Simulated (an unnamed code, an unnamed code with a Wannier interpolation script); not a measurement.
# Settings in Wannier-interpolated G0W0: PbI2 (P6_3mc), part 2 of 2

Aim: vary the Wannier model and the GW settings for PbI2 (P6_3mc) and see what the interpolated bands lose.

unnamed code; maximally localised Wannier functions, LDA, plane waves, PAW. Known limits of the many-body steps: not at the basis limit; no spin-orbit coupling; coarse k mesh.

So far. Step 3 (Wannier model on 6×6×2): Near the gap the model misses directly solved bands by 3.4 meV r.m.s. and by 18 meV at most in the window tested. This tests the starting bands, not the corrections carried with them.

### Step 5. G0W0: 6×6×2 mesh, 1047 empty bands, screening to 150 eV

G0W0 replaces the xc potential by the self-energy, built once from these orbitals. Only a window of levels is corrected, while the sums run over the empty bands that the input names.

This step: G0W0 on LDA, plane waves, PAW.

Contents of input.yaml:

```yaml
crystal:
  lattice:
    - [4.557, 0.0, 0.0]
    - [-2.2785, 3.946477765, 0.0]
    - [0.0, 0.0, 13.958]
  atoms:
    - { symbol: Pb, position: [0.3333333333, 0.6666666667, 0.0] }
    - { symbol: Pb, position: [0.6666666667, 0.3333333333, 0.5] }
    - { symbol: I, position: [0.3333333333, 0.6666666667, 0.367] }
    - { symbol: I, position: [0.6666666667, 0.3333333333, 0.867] }
    - { symbol: I, position: [0.0, 0.0, 0.633] }
    - { symbol: I, position: [0.0, 0.0, 0.133] }
kpoints:
  mp_grid: { grid: [6, 6, 2] }
hamiltonian:
  xc: lda
scf:
  occupations: { method: fixed }
gw:
  n_empty_bands: 1047
  ecut_chi: 150.0
  qp_bands: [v12, c6]
  screening: { model: contour_deformation }
```

On the command line:

```bash
$ dft run input.yaml --threads 3 --pin off --max-ram 92160MiB --backend cuda --events-out ev --progress --plain --runs-dir out --devices 1 --max-vram 13GiB  # rebuilt from the run's record
```

Numbers of over 12 decimals in the logs are rounded to 6 here.

The program printed:

```text
GPUs: using 1 of 1 available (devices: 1).
[...]
GPU FFT provider: cuFFT
GPU libraries: cuBLAS 13.8.2, cuFFT 12.4.0, cuSOLVER 12.3.4
Crystal: 6 atoms, lattice volume = 251.022 Å³
Basis set: ecut = 420 eV, 4937 PW (Γ)
Bands: 58, of which v1, the nominal top of the filled ones, is band 48 counted from 1 (47 counted from 0)
Symmetry: 12 space group operations
[...]
k-points: 14 of 72
[...]
0    44      3.9266   -17.3498     1.8039   -14.8220  0.7434     3.1908     3.2028  root
[...]
13    51      8.5255    -8.9315    -3.7804   -13.2094  0.7733     9.0274     9.0230  root
    13    52      8.5255    -8.9315    -3.7804   -13.2094  0.7733     9.0274     9.0230  root
    13    53      9.1210    -9.4546    -3.9881   -13.9847  0.7597     9.6698     9.6630  root
    13    54      9.1210    -9.4546    -3.9881   -13.9847  0.7597     9.6698     9.6630  root
[key lines of the parts left out:]
SCF converged after 7 iterations
Free energy (F): -52631.606971 eV
Fermi energy:    4.856360 eV
```

It took 3.8 min on 1 × NVIDIA H100 80GB HBM3 (shared by 6 runs) with 3 threads of AMD EPYC 7R13 (Zen 3), shared host; peak memory 3.6 GiB.

The G0W0 gap on the mesh is 3.098 eV.

### Step 6. G0W0: 3×3×1 mesh, 1047 empty bands, screening to 150 eV

input.yaml, as its differences from that of step 5:

```diff
@@ -13,3 +13,3 @@
 kpoints:
-  mp_grid: { grid: [6, 6, 2] }
+  mp_grid: { grid: [3, 3, 1] }
 hamiltonian:
```

The program printed:

```text
GPUs: using 1 of 1 available (devices: 1).
[...]
GPU FFT provider: cuFFT
GPU libraries: cuBLAS 13.8.2, cuFFT 12.4.0, cuSOLVER 12.3.4
Crystal: 6 atoms, lattice volume = 251.022 Å³
Basis set: ecut = 420 eV, 4937 PW (Γ)
Bands: 58, of which v1, the nominal top of the filled ones, is band 48 counted from 1 (47 counted from 0)
Symmetry: 12 space group operations
[...]
k-points: 3 of 9
[...]
0    44      3.9351   -17.5162     1.9587   -14.8215  0.7405     3.1859     3.1991  root
[...]
2    51      8.3684    -8.3086    -3.8330   -12.6099  0.7727     8.8408     8.8367  root
     2    52      9.0262    -9.7008    -4.0555   -14.2668  0.7575     9.5426     9.5366  root
     2    53      9.1986    -9.6544    -4.0660   -14.2426  0.7545     9.7272     9.7207  root
     2    54      9.1986    -9.6544    -4.0660   -14.2426  0.7545     9.7272     9.7207  root
[key lines of the parts left out:]
SCF converged after 7 iterations
Free energy (F): -52631.556147 eV
Fermi energy:    4.858068 eV
```

Elapsed: 15 s, on 1 × NVIDIA H100 80GB HBM3 (shared by 6 runs) with 3 threads; peak memory 1.9 GiB; 21 s of CPU time.

The G0W0 gap on the mesh is 3.083 eV.

### Step 7. G0W0: 6×6×2 mesh, 486 empty bands, screening to 90 eV, plasmon pole

input.yaml, as its differences from that of step 6:

```diff
@@ -13,3 +13,3 @@
 kpoints:
-  mp_grid: { grid: [3, 3, 1] }
+  mp_grid: { grid: [6, 6, 2] }
 hamiltonian:
@@ -19,5 +19,5 @@
 gw:
-  n_empty_bands: 1047
-  ecut_chi: 150.0
+  n_empty_bands: 486
+  ecut_chi: 90
   qp_bands: [v12, c6]
-  screening: { model: contour_deformation }
+  screening: { model: godby_needs }
```

The program printed:

```text
GPUs: using 1 of 1 available (devices: 1).
[...]
GPU FFT provider: cuFFT
GPU libraries: cuBLAS 13.8.2, cuFFT 12.4.0, cuSOLVER 12.3.4
Crystal: 6 atoms, lattice volume = 251.022 Å³
Basis set: ecut = 420 eV, 4937 PW (Γ)
Bands: 58, of which v1, the nominal top of the filled ones, is band 48 counted from 1 (47 counted from 0)
Symmetry: 12 space group operations
[...]
k-points: 14 of 72
[...]
0    44      3.9266   -17.3498     1.9889   -14.8220  0.7828     3.3855     3.3877  root
[...]
13    51      8.5255    -8.9315    -3.5460   -13.2094  0.8049     9.2612     9.2574  root
    13    52      8.5255    -8.9315    -3.5460   -13.2094  0.8049     9.2612     9.2574  root
    13    53      9.1210    -9.4546    -3.7152   -13.9847  0.8007     9.9410     9.9359  root
    13    54      9.1210    -9.4546    -3.7152   -13.9847  0.8007     9.9410     9.9359  root
[key lines of the parts left out:]
SCF converged after 7 iterations
Free energy (F): -52631.606971 eV
Fermi energy:    4.856360 eV
```

Wall time 3.1 min (1 × NVIDIA H100 80GB HBM3 (shared by 6 runs) with 3 threads); peak memory 4.7 GiB; 7.6 min of CPU time.

The G0W0 gap on the mesh is 2.984 eV.

### Step 8. Interpolated results

Times are wall times on 1 × NVIDIA H100 80GB HBM3 (shared by 6 runs) with 3 threads of AMD EPYC 7R13 (Zen 3), shared host, good to a factor of about two.

```
GW mesh  empty bands  cutoff (eV)            frequency  gap on mesh (eV)  gap over zone (eV)  direct gap (eV)  valence width (eV)  GW time
  6×6×2         1047          150  contour deformation             3.098               3.098            3.098               3.360  3.8 min
  3×3×1         1047          150  contour deformation             3.083               3.089            3.089               3.437     15 s
  6×6×2          486           90         plasmon pole             2.984               2.984            2.984               3.737  3.1 min
```

### Step 9. Results

| Quantity | Value |
| --- | --- |
| 6×6×2 mesh, 1047 empty bands, screening to 150 eV | 3.10 eV |
| 3×3×1 mesh, 1047 empty bands, screening to 150 eV | 3.09 eV |
| 6×6×2 mesh, 486 empty bands, screening to 90 eV, plasmon pole | 2.98 eV |

The largest change, −0.11 eV in the gap over the zone, comes with 6×6×2 mesh, 486 empty bands, screening to 90 eV, plasmon pole. The first run is a reference, not a converged one, and where a row moves several settings no single cause can be named. Rows on another GW mesh add that mesh's corrections to the bands of the one model. Coarser Wannier mesh (6×6×2): the miss near the gap goes from under 1 (the model on 12×12×4) to 3 meV and the total spread from 53.9 to 51.6 Å². With 3×3×1 mesh, 1047 empty bands, screening to 150 eV the gap over the zone moves by −0.01 eV and that on the mesh by −0.02 eV. With 6×6×2 mesh, 486 empty bands, screening to 90 eV, plasmon pole the gap over the zone moves by −0.11 eV and that on the mesh by −0.11 eV. Gaps over the zone and on the mesh differ where an edge lies off the mesh, or where a GW run starts from another density: the starting gap over the zone is 2.031 eV, on the GW meshes it is 2.031 eV and 2.026 eV. Where an edge is built on 6p states of lead, bismuth or thallium, scalar-relativistic gaps usually stand too wide, by a few tenths to over one eV. The many-body steps are scalar-relativistic: spin-orbit coupling is not in them.

[Paths, hosts, dates, memory and timing lines, banners, echoed tables and standing remarks are left out of the program output.]

[Logs are printed without paths, hosts, clocks, repeated set-up lines and the standing remarks that a program may print on its own settings, such as how far it seeks lower states.]

[Runs of the session that timed out or met a known fault of the program may be left out.]

[Hosts, paths, dates, database ids (printed as entryN), source tags and the programs' standing remarks are cut or masked in the printed files.]
